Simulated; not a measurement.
# Collinear magnetic orders of hypothetical EuSn2

Aim: find out whether hypothetical EuSn2 carries moments, and which collinear order costs least.

Main program and level: unnamed code; PBE with U = 7.8 eV on Eu f; plane-wave spin-polarised DFT, collinear, default PAW files, relaxation of atoms and cell.

### Step 1. Starting point

Symmetry: P-3m1, No. 164, trigonal system. The conventional cell has a = 4.522 Å, b = 4.522 Å, c = 4.451 Å, α = 90.00°, β = 90.00°, γ = 120.00°. Nearest to Eu lie 12 Sn at 3.39 to 3.48 Å. Sn has 3 Sn at 2.61 Å and 6 Eu at 3.39 to 3.48 Å nearest. invented: EuGe2 (P-3m1) with Sn for Ge. Farther neighbours are not listed.

### Step 2. A first, coarse relaxation

Cell and atoms are relaxed together, until forces and stress fall under their thresholds.

The input, input.yaml:

```yaml
crystal:
  lattice:
    - [4.521525, 0.0, 0.0]
    - [-2.260763, 3.915756, 0.0]
    - [0.0, 0.0, 4.451367]
  atoms:
    - { symbol: Eu, position: [0.0, 0.0, 0.0], spin: 7.0 }
    - { symbol: Sn, position: [0.66666667, 0.33333333, 0.51573293] }
    - { symbol: Sn, position: [0.33333333, 0.66666667, 0.48426707] }
magnetization:
  spin_polarized: true
kpoints:
  mp_grid: { grid: [6, 6, 6] }
hamiltonian:
  xc: pbe
  hubbard: { sites: [{ species: Eu, l: f, u_eff: 7.8 }] }
scf:
  occupations: { method: fermi_dirac, width: 0.05 }
  lower_state_search: "off"
relax:
  adjacent_minimum: "off"
  f_tol: 0.05
  max_steps: 40
  cell: { stress_tol: 0.5 }
```

The run is started by

```
$ dft run input.yaml --threads 2 --pin off --max-ram 5120MiB --backend cpu --events-out ev --progress --plain --runs-dir out
```

Numbers of over 12 decimals in the logs are rounded to 6 here.

The log of the run:

```text
Eu: projections on atomic orbitals take those of the free atom [Kr 4d10] 4f7 5s2 5p6 5d0 6s2, of charge +0.00 (hamiltonian.pseudopotentials.projection_atoms); the dataset's partial waves leave at most 1.0e-3 of an orbital's norm unspanned inside its sphere
Sn: projections on atomic orbitals take those of the free atom [Kr] 4d10 5s2 5p2, of charge +0.00 (hamiltonian.pseudopotentials.projection_atoms); the dataset's partial waves leave at most 5.0e-6 of an orbital's norm unspanned inside its sphere
Engine: dft, aarch64-unknown-linux-gnu
Pseudopotentials: kind: paw
Pseudopotential: Eu, paw, valence charge 17, recommended cutoff 420 eV (normal), Eu.paw
Pseudopotential: Sn, paw, valence charge 14, recommended cutoff 420 eV (normal), Sn.paw
Functional definition: PBE
  parameter kappa = 0.804
  parameter beta = 0.066725
  exchange = pbe_x(kappa = kappa, mu = beta*pi^2/3)
  correlation = pbe_c(beta = beta)
Crystal: 3 atoms, lattice volume = 78.812 Å³
Basis set: ecut = 420 eV, 1533 PW (Γ), exchange–correlation on 64×64×60 points (8 copies of the dense FFT grid, shifted against one another)
Bands: 32, of which v1, the nominal top of the filled ones, is band 23 counted from 1 (22 counted from 0)
Symmetry: 12 space group operations
Space group: P-3m1 (ITA 164), of the structure as read, at distance tolerance 4.3e-5 Å
Magnetic group: BNS 164.85 (UNI 1315), of the structure as read, at distance tolerance 4.3e-5 Å
k-points: 34 of 216
Non-local potential: Eu, projectors of the file, l = 0: 3, l = 1: 2, l = 2: 2, l = 3: 3
Non-local potential: Sn, projectors of the file, l = 0: 2, l = 1: 2, l = 2: 2, l = 3: 2
PAW form: soft (Blöchl's): semilocal exchange-correlation on the pseudo side does not see the compensation charge
PAW one-centre angular grid: Eu, 590 points (default); XC on 64 Gauss nodes
PAW one-centre angular grid: Sn, 590 points (default); XC on 64 Gauss nodes
Initial density: superposition of atomic densities (chi_scale 0.1, normalization cell)
Starting moments: Σ|m| = 7 μB on 1 of 3 sites
Initial wavefunctions: pseudopotential atomic-orbital guess
Functional: x = pbe(κ = 0.804, μ = 0.219515), c = pbe(β = 0.066725)
SCF iter   1: F=—  HF=-20813.234888 eV  |F-HF|=—  |Δ(HF+E_count)|=         —  Δρ=2.28e-1 (↑2.28e-1 ↓1.75e-1)  dr2=2.87e0  dr2_m=2.93e1  M=7.454 μB ∫|m|=7.547 μB  β_m=1.00  ethr=3.10e-3  ⟨swp⟩=6.8  Hψ=10126  notcnv=0
preconditioner: auto → Kerker (q_TF=auto, 2.485 Å⁻¹)  [metal: Δε(μ)=0.031 eV  Ē_g=18.194 eV  σ=0.050 eV  W_gap=0.15  n_scr=20 (ndim 8)  ℏωp=27.4 eV  f_vac=0.000  D(μ)=1.37/eV (n_scr^D=8)]
spin=Collinear: Kerker preconditioning applied to the charge; magnetization (m = ρ↑ − ρ↓) channel mixes plain (no charge-response kernel on spin).
SCF iter   2: F=—  HF=-20806.587694 eV  |F-HF|=—  |Δ(HF+E_count)|=    6.65e0  Δρ=4.06e-2 (↑4.06e-2 ↓1.82e-2)  dr2=7.77e-1  dr2_m=5.42e-1  M=7.243 μB ∫|m|=7.340 μB  β_m=1.00  ethr=3.10e-3  ⟨swp⟩=3.1  Hψ=5727  notcnv=0  defer=209
SCF iter   3: F=—  HF=-20809.291223 eV  |F-HF|=—  |Δ(HF+E_count)|=    2.70e0  Δρ=8.87e-3 (↑8.87e-3 ↓4.79e-3)  dr2=1.35e-1  dr2_m=7.37e-3  M=7.175 μB ∫|m|=7.253 μB  β_m=1.00  ethr=1.73e-3  ⟨swp⟩=3.8  Hψ=4183  notcnv=0  defer=213
SCF iter   4: F=—  HF=-20811.799910 eV  |F-HF|=—  |Δ(HF+E_count)|=    2.51e0  Δρ=6.11e-3 (↑6.11e-3 ↓2.61e-3)  dr2=1.21e-2  dr2_m=1.13e-2  M=7.147 μB ∫|m|=7.221 μB  β_m=0.30  ethr=3.01e-4  ⟨swp⟩=3.8  Hψ=4839  notcnv=0  defer=208
SCF iter   5: F=—  HF=-20813.617267 eV  |F-HF|=—  |Δ(HF+E_count)|=    1.82e0  Δρ=4.68e-3 (↑1.99e-3 ↓4.68e-3)  dr2=8.02e-3  dr2_m=7.27e-3  M=7.149 μB ∫|m|=7.221 μB  β_m=0.30  ethr=2.69e-5  ⟨swp⟩=2.6  Hψ=4926  notcnv=0  defer=201
Mixer restart at iter 5: flushing history
[...]
relax step   6: F+E_penalty+E_count = -20816.02417631 eV  Δ(F+E_penalty+E_count) = -3.238e-2 eV  max|allowed force component| = 3.276e-2 eV/Å  Δτ_max = 0.1436 Å  P = -1.904 GPa  Ω = 99.946 Å³  energy of the carried Pulay correction = -8.686e-3 eV  (8 SCF iters, dr2 threshold 3.00e-7 eV, accepted)
relax step   8: F+E_penalty+E_count = -20816.15973029 eV  Δ(F+E_penalty+E_count) = -9.393e-2 eV  max|allowed force component| = 1.525e-1 eV/Å  Δτ_max = 0.0041 Å  P = +0.835 GPa  Ω = 94.123 Å³  energy of the carried Pulay correction = -6.578e-3 eV  (7 SCF iters, dr2 threshold 3.00e-7 eV, accepted)
relax step  10: F+E_penalty+E_count = -20816.18784493 eV  Δ(F+E_penalty+E_count) = -4.814e-3 eV  max|allowed force component| = 2.317e-1 eV/Å  Δτ_max = 0.0266 Å  P = +0.054 GPa  Ω = 97.122 Å³  energy of the carried Pulay correction = -7.687e-3 eV  (8 SCF iters, dr2 threshold 3.00e-7 eV, accepted)
relax step  12: F+E_penalty+E_count = -20816.20914033 eV  Δ(F+E_penalty+E_count) = -1.245e-2 eV  max|allowed force component| = 3.099e-2 eV/Å  Δτ_max = 0.0000 Å  P = -0.027 GPa  Ω = 97.809 Å³  stress off target by 4.10e-1 GPa  SCF on the basis re-selected at this cell (its energy is not comparable with the rows above)  (6 SCF iters)
basis re-selected at this cell: Δ(F+E_penalty+E_count) = -1.245e-2 eV, ΔP = +0.151 GPa vs the last step (what re-selecting the basis moved, of the pressure what is left beyond the Pulay correction that the steps carried, after the strain that the cell walked since its last selection, with what the two solves' SCF thresholds leave and, on support functions, any second-order correction that the steps lacked; it is no measure of the basis error at this ecutwfc). The dense FFT grid was sized anew with the basis: this SCF ran on 32×32×36 points, the steps before it on 32×32×30, so part of this shift can come from that change (see relax.cell in the input reference). [rest of the remark cut]
SCF converged after 6 iterations
Magnetization: 7.0476 μB (26.0238 up, 18.9762 down)
Absolute magnetization: 7.1777 μB (∫|ρ↑−ρ↓|, with the PAW one-centre terms)
Spin contamination: 0.0157 ħ² per cell (⟨S²⟩ above its minimum at these occupations)
Per-site moments (μB) at R_I (Å): [(6.959721, 1.381047), (-0.021714, 1.219363), (-0.021714, 1.219363)]
Free energy (F): -20816.209140 eV
Harris-Foulkes:  -20816.209140 eV  (|F-HF|=8.08e-10)
Internal energy: -20816.204191 eV  (E = F + TS)
E sigma→0 (E₀):  -20816.206666 eV
Entropy (-TS):   -0.004949 eV (-1.650 meV/atom)
Fermi energy:    9.831055 eV
--- Per-component energies (eV) ---
  E_band       = -243.515645
  E_kinetic    = 722.826491
  E_local      = -4008.643737  (includes V_loc(G=0)·N_el)
  E_nonlocal   = 417.297762
  E_hartree    = 1993.178844
  E_xc         = -940.589277
  E_vxc        = -392.902616  (∫ρ·V_xc dr)
  E_hubbard    = 0.077500  (on-site DFT+U / exact-exchange correction)
  E_vhub       = -27.117997  (the Hubbard potential's part of the band-sum identity)
  E_paw        = -14666.466567  (= ΣΔE_a)
  E_vpaw       = -941.332616  (= ΣTr[D̂ρ^β])
  E_aug_tail   = -0.000001  (compensation charges beyond the density's cutoff)
  E_ewald      = -4333.885206
  E_smearing   = -0.004949  (= −TS)
  E_closure    = -0.000000  (closes the sum)
  Σ components = -20816.209140   (vs F -20816.209140, Δ=0.00e0)
--- Forces (eV/Å), atoms counted from 1 ---
  atom   1  Eu     0.00000000    -0.00000000     0.00000000
  atom   2  Sn     0.00000000     0.00000000     0.03098843
  atom   3  Sn    -0.00000000    -0.00000000    -0.03098843
  max |Σ_I F_I| component: 3.47e-18 eV/Å
--- Stress (GPa, compression-positive) ---
       -0.246103       0.000000      -0.000000
        0.000000      -0.246103      -0.000000
       -0.000000      -0.000000       0.410298
  P = ⅓ Tr σ = -0.0273 GPa (-0.273 kbar)
Occupation matrices written to <dir>
--- Relaxed structure (11 steps of the walk, 11 accepted, 1 SCFs on fresh bases) ---
  F+E_penalty+E_count = -20816.20914033 eV   max|allowed force component| = 3.099e-2 eV/Å   (the final SCF, on the basis selected at the relaxed cell)
  cell:  # Å, volume = 97.8089 Å³
    - [4.674332, 2.984310531045375e-7, 3.263215690148635e-17]
    - [-2.337166, 4.048091, 3.263215690148635e-17]
    - [3.21258162434322e-17, 5.564355417249116e-17, 5.169022]
  atoms:
    - { symbol: Eu, position: [0, 0, 0] }
    - { symbol: Sn, position: [0.666667, 0.333333, 0.616679] }
    - { symbol: Sn, position: [0.333333, 0.666667, 0.383321] }
```

It took 85 s on 2 threads of Arm Neoverse V1, shared host; peak memory 0.58 GiB; 2.6 min of CPU time.

The steps of the relaxation:

```
step  energy less that of the first step (eV)  largest force component (eV/Å)  pressure (GPa)  volume (Å³)
   1                                   0.0000                          0.2987           14.15        78.81
   2                                  -0.6557                          0.1883            5.74        87.41
   3                                  -0.8541                          0.1493            1.50        94.45
   4                                  -0.8965                          0.1598           -0.11        97.45
   5                                  -0.9414                          0.1945           -0.91        98.25
   6                                  -0.9738                          0.0328           -1.90        99.95
   7                                  -1.0154                          0.1197           -1.48        98.80
   8                                  -1.1093                          0.1525            0.83        94.12
   9                                  -1.1326                          0.0661            1.12        94.41
  10                                  -1.1374                          0.2317            0.05        97.12
  11                                  -1.1463                          0.0327           -0.18        97.81
 12*                                  -1.1587                          0.0310           -0.03        97.81
```

Relaxation steps marked * repeat the geometry before them on a plane-wave basis chosen anew for their cell, so energy and pressure can jump there.

Forces are held to the 12 operations that the run works with; a distortion that breaks them can't arise in this run.

```
     cell as run  before  after   change
           a (Å)   4.522  4.674   +3.4 %
           b (Å)   4.522  4.674   +3.4 %
           c (Å)   4.451  5.169  +16.1 %
volume (Å³/atom)   26.27  32.60  +24.1 %
```

The atoms that moved most (Å, as changes of fractional coordinates times the final cell):

```
atom     dx     dy      dz  length
 Sn3  0.000  0.000  -0.522   0.522
 Sn2  0.000  0.000   0.522   0.522
```

Final coordinates:

```cif
data_structure
_symmetry_space_group_name_H-M 'P 1'
_symmetry_Int_Tables_number 1
_cell_length_a 4.6743
_cell_length_b 4.6743
_cell_length_c 5.1690
_cell_angle_alpha 90.000
_cell_angle_beta 90.000
_cell_angle_gamma 120.000
_cell_volume 97.81
loop_
_atom_site_label
_atom_site_type_symbol
_atom_site_fract_x
_atom_site_fract_y
_atom_site_fract_z
_atom_site_occupancy
Eu1 Eu 0.00000 0.00000 0.00000 1
Sn2 Sn 0.66667 0.33333 0.61668 1
Sn3 Sn 0.33333 0.66667 0.38332 1
```

The relaxation ends with a largest force component of 0.031 eV/Å and a pressure of -0.03 GPa.

### Step 3. Relaxing the structure

This relaxation starts from the cell in which the run before ended, with a plane-wave basis chosen for that cell.

input.yaml, the sections that differ from step 2:

```yaml
crystal:
  lattice:
    - [4.67433246, 3.0e-07, 0.0]
    - [-2.33716649, 4.0480905, 0.0]
    - [0.0, 0.0, 5.16902184]
  atoms:
    - { symbol: Eu, position: [0.0, 0.0, 0.0], spin: 7.0 }
    - { symbol: Sn, position: [0.66666667, 0.33333333, 0.616679] }
    - { symbol: Sn, position: [0.33333333, 0.66666667, 0.383321] }
kpoints:
  mp_grid: { grid: [10, 10, 8] }
relax:
  adjacent_minimum: "off"
  f_tol: 0.01
  max_steps: 60
  cell: {}
# magnetization, hamiltonian, scf: as in step 2
```

The log of the run:

```text
[...]
Crystal: 3 atoms, lattice volume = 97.809 Å³
Basis set: ecut = 420 eV, 1895 PW (Γ), exchange–correlation on 64×64×72 points (8 copies of the dense FFT grid, shifted against one another)
Bands: 32, of which v1, the nominal top of the filled ones, is band 23 counted from 1 (22 counted from 0)
Symmetry: 12 space group operations
[...]
k-points: 94 of 800
[...]
Starting moments: Σ|m| = 7 μB on 1 of 3 sites
[...]
SCF iter   1: F=—  HF=-20814.317806 eV  |F-HF|=—  |Δ(HF+E_count)|=         —  Δρ=2.07e-1 (↑2.07e-1 ↓1.57e-1)  dr2=2.83e0  dr2_m=2.96e1  M=7.151 μB ∫|m|=7.482 μB  β_m=1.00  ethr=3.10e-3  ⟨swp⟩=6.7  Hψ=26889  notcnv=0
[...]
SCF iter  15: F=-20816.203943 eV  HF=-20816.203944 eV  |F-HF|=1.09e-8  |Δ(HF+E_count)|=   1.67e-8  Δρ=2.17e-6 (↑1.78e-6 ↓2.17e-6)  dr2=4.43e-8  dr2_m=2.26e-10  M=7.034 μB ∫|m|=7.176 μB  ethr=2.22e-10  ⟨swp⟩=4.7  Hψ=20767  notcnv=0
SCF 1 converged in 15 iterations: F = -20816.203943 eV  dr2 = 4.43e-8
[...]
relax step   1: F+E_penalty+E_count = -20816.20394349 eV  Δ(F+E_penalty+E_count) = +0.000e0 eV  max|allowed force component| = 9.011e-2 eV/Å  Δτ_max = 0.0000 Å  P = -0.109 GPa  Ω = 97.809 Å³  (15 SCF iters, dr2 threshold 1.00e-7 eV, accepted)
[...]
relax step   2: F+E_penalty+E_count = -20816.20822867 eV  Δ(F+E_penalty+E_count) = -4.285e-3 eV  max|allowed force component| = 1.168e-1 eV/Å  Δτ_max = 0.0238 Å  P = +0.088 GPa  Ω = 97.426 Å³  energy of the carried Pulay correction = +1.314e-4 eV  (7 SCF iters, dr2 threshold 3.00e-7 eV, accepted)
[...]
relax step   4: F+E_penalty+E_count = -20816.21074515 eV  Δ(F+E_penalty+E_count) = -5.546e-4 eV  max|allowed force component| = 7.463e-3 eV/Å  Δτ_max = 0.0053 Å  P = +0.073 GPa  Ω = 97.859 Å³  energy of the carried Pulay correction = -1.728e-5 eV  (6 SCF iters, dr2 threshold 1.50e-7 eV, accepted)
[...]
relax step   6: F+E_penalty+E_count = -20816.21086033 eV  Δ(F+E_penalty+E_count) = -7.840e-5 eV  max|allowed force component| = 6.636e-4 eV/Å  Δτ_max = 0.0000 Å  P = +0.010 GPa  Ω = 98.091 Å³  stress off target by 1.13e-2 GPa  SCF on the basis re-selected at this cell (its energy is not comparable with the rows above)  (7 SCF iters)
[...]
SCF converged after 7 iterations
Magnetization: 7.0269 μB (26.0134 up, 18.9866 down)
Absolute magnetization: 7.1767 μB (∫|ρ↑−ρ↓|, with the PAW one-centre terms)
[...]
Per-site moments (μB) at R_I (Å): [(6.958464, 1.381894), (-0.024651, 1.216120), (-0.024651, 1.216120)]
Free energy (F): -20816.210860 eV
[...]
Internal energy: -20816.207951 eV  (E = F + TS)
E sigma→0 (E₀):  -20816.209406 eV
Entropy (-TS):   -0.002910 eV (-0.970 meV/atom)
Fermi energy:    9.867679 eV
[...]
--- Forces (eV/Å), atoms counted from 1 ---
  atom   1  Eu     0.00000000     0.00000000     0.00000000
  atom   2  Sn     0.00000000    -0.00000000     0.00066361
  atom   3  Sn    -0.00000000     0.00000000    -0.00066361
  max |Σ_I F_I| component: 0.00e0 eV/Å
--- Stress (GPa, compression-positive) ---
        0.009962       0.000000      -0.000000
        0.000000       0.009962      -0.000000
       -0.000000      -0.000000       0.011303
  P = ⅓ Tr σ = 0.0104 GPa (0.104 kbar)
Occupation matrices written to <dir>
--- Relaxed structure (5 steps of the walk, 5 accepted, 1 SCFs on fresh bases) ---
[...]
cell:  # Å, volume = 98.0907 Å³
    - [4.626143, 2.9701713887336396e-7, 8.134593896642068e-18]
    - [-2.313072, 4.006358, -6.10094538478969e-18]
    - [8.995486453320075e-18, -2.596772588853582e-18, 5.292480]
  atoms:
    - { symbol: Eu, position: [0, 0, 1.6779997547628922e-19] }
    - { symbol: Sn, position: [0.666667, 0.333333, 0.617921] }
    - { symbol: Sn, position: [0.333333, 0.666667, 0.382079] }
```

Elapsed: 2 min, on 2 threads; peak memory 0.91 GiB.

Relaxation path:

```
step  energy less that of the first step (eV)  largest force component (eV/Å)  pressure (GPa)  volume (Å³)
   1                                   0.0000                          0.0901           -0.11        97.81
   2                                  -0.0043                          0.1168            0.09        97.43
   3                                  -0.0062                          0.0242            0.11        97.56
   4                                  -0.0068                          0.0075            0.07        97.86
   5                                  -0.0068                          0.0007            0.01        98.09
  6*                                  -0.0069                          0.0007            0.01        98.09
```

Relaxation steps marked * repeat the geometry before them on a plane-wave basis chosen anew for their cell, so energy and pressure can jump there.

Forces are held to the 12 operations that the run works with; a distortion that breaks them can't arise in this run.

```
conventional cell, symmetrised  before  after  change
                         a (Å)   4.674  4.626  -1.0 %
                         b (Å)   4.674  4.626  -1.0 %
                         c (Å)   5.169  5.292  +2.4 %
              volume (Å³/atom)   32.60  32.70  +0.3 %
```

The relaxed structure:

```xyz
3
Lattice="4.6261 0.0000 0.0000 -2.3131 4.0064 0.0000 0.0000 0.0000 5.2925" Properties=species:S:1:pos:R:3 pbc="T T T"
Eu    0.0000    0.0000    0.0000
Sn    2.3131    1.3355    3.2703
Sn    0.0000    2.6709    2.0221
```

The relaxation ends with a largest force component of 6.6e-4 eV/Å and a pressure of 0.01 GPa.

### Step 4. Run 1 (ferro +)

The density is converged from the given moments; the state reached depends on that start.

All moments start parallel, the simplest order.

input.yaml, the sections that differ from step 3:

```yaml
crystal:
  lattice:
    - [4.62614342, 3.0e-07, 0.0]
    - [-2.31307197, 4.00635758, 0.0]
    - [0.0, 0.0, 5.29247973]
  atoms:
    - { symbol: Eu, position: [0.0, 0.0, 0.0], spin: 7.0 }
    - { symbol: Sn, position: [0.66666667, 0.33333333, 0.61792055] }
    - { symbol: Sn, position: [0.33333333, 0.66666667, 0.38207945] }
checkpoint:
  write: ground.run
  compress: false
  write_wavefunctions: false
  write_every: 100000
# magnetization, kpoints, hamiltonian, scf: as in step 3
# relax: removed
```

The log of the run:

```text
[...]
Crystal: 3 atoms, lattice volume = 98.091 Å³
Basis set: ecut = 420 eV, 1907 PW (Γ)
Bands: 32, of which v1, the nominal top of the filled ones, is band 23 counted from 1 (22 counted from 0)
Symmetry: 12 space group operations
[...]
k-points: 94 of 800
[...]
Starting moments: Σ|m| = 7 μB on 1 of 3 sites
[...]
SCF iter   1: F=—  HF=-20814.308074 eV  |F-HF|=—  |Δ(HF+E_count)|=         —  Δρ=2.07e-1 (↑2.07e-1 ↓1.56e-1)  dr2=2.80e0  dr2_m=2.96e1  M=7.133 μB ∫|m|=7.486 μB  β_m=1.00  ethr=3.10e-3  ⟨swp⟩=6.7  Hψ=26913  notcnv=0
[...]
SCF iter  14: F=-20816.210878 eV  HF=-20816.210878 eV  |F-HF|=5.17e-9  |Δ(HF+E_count)|=   3.02e-7  Δρ=3.31e-6 (↑3.31e-6 ↓2.85e-6)  dr2=5.13e-8  dr2_m=4.42e-9  M=7.027 μB ∫|m|=7.175 μB  ethr=2.22e-10  ⟨swp⟩=11.0  Hψ=31541  notcnv=0
SCF 1 converged in 14 iterations: F = -20816.210878 eV  dr2 = 5.13e-8
[...]
SCF converged after 14 iterations
Magnetization: 7.0269 μB (26.0134 up, 18.9866 down)
Absolute magnetization: 7.1767 μB (∫|ρ↑−ρ↓|, with the PAW one-centre terms)
[...]
Per-site moments (μB) at R_I (Å): [(6.958465, 1.381894), (-0.024651, 1.216120), (-0.024651, 1.216120)]
Free energy (F): -20816.210878 eV
[...]
Internal energy: -20816.207969 eV  (E = F + TS)
E sigma→0 (E₀):  -20816.209423 eV
Entropy (-TS):   -0.002909 eV (-0.970 meV/atom)
Fermi energy:    9.867667 eV
[...]
Occupation matrices written to <dir>
```

It took 31 s on 2 threads; peak memory 0.77 GiB.

Reading the cycles: dr2 is the Hartree energy of the density residual (eV), the measure of convergence; HF is the Harris–Foulkes estimate of the energy, which meets the free energy F at convergence.

Site moment by atom:

```
atom  site moment (μB)
 Eu1              6.96
 Sn2             -0.02
 Sn3             -0.02
```

The run ends ferromagnetic, with moments up to 6.96 μB.

[end of part 1 of 2]

[Logs and program files are shortened in this print: banners, set-up blocks, solver, clock and traceback lines can be left out without a mark of their own.]

[Logs are printed without paths, hosts, clocks, repeated set-up lines and the standing remarks that a program may print on its own settings, such as how far it seeks lower states.]

[Hosts, paths, dates, database ids (printed as entryN), source tags and the programs' standing remarks are cut or masked in the printed files.]

[Where a cell is said to come from a database of computed structures, the database is the Materials Project.]
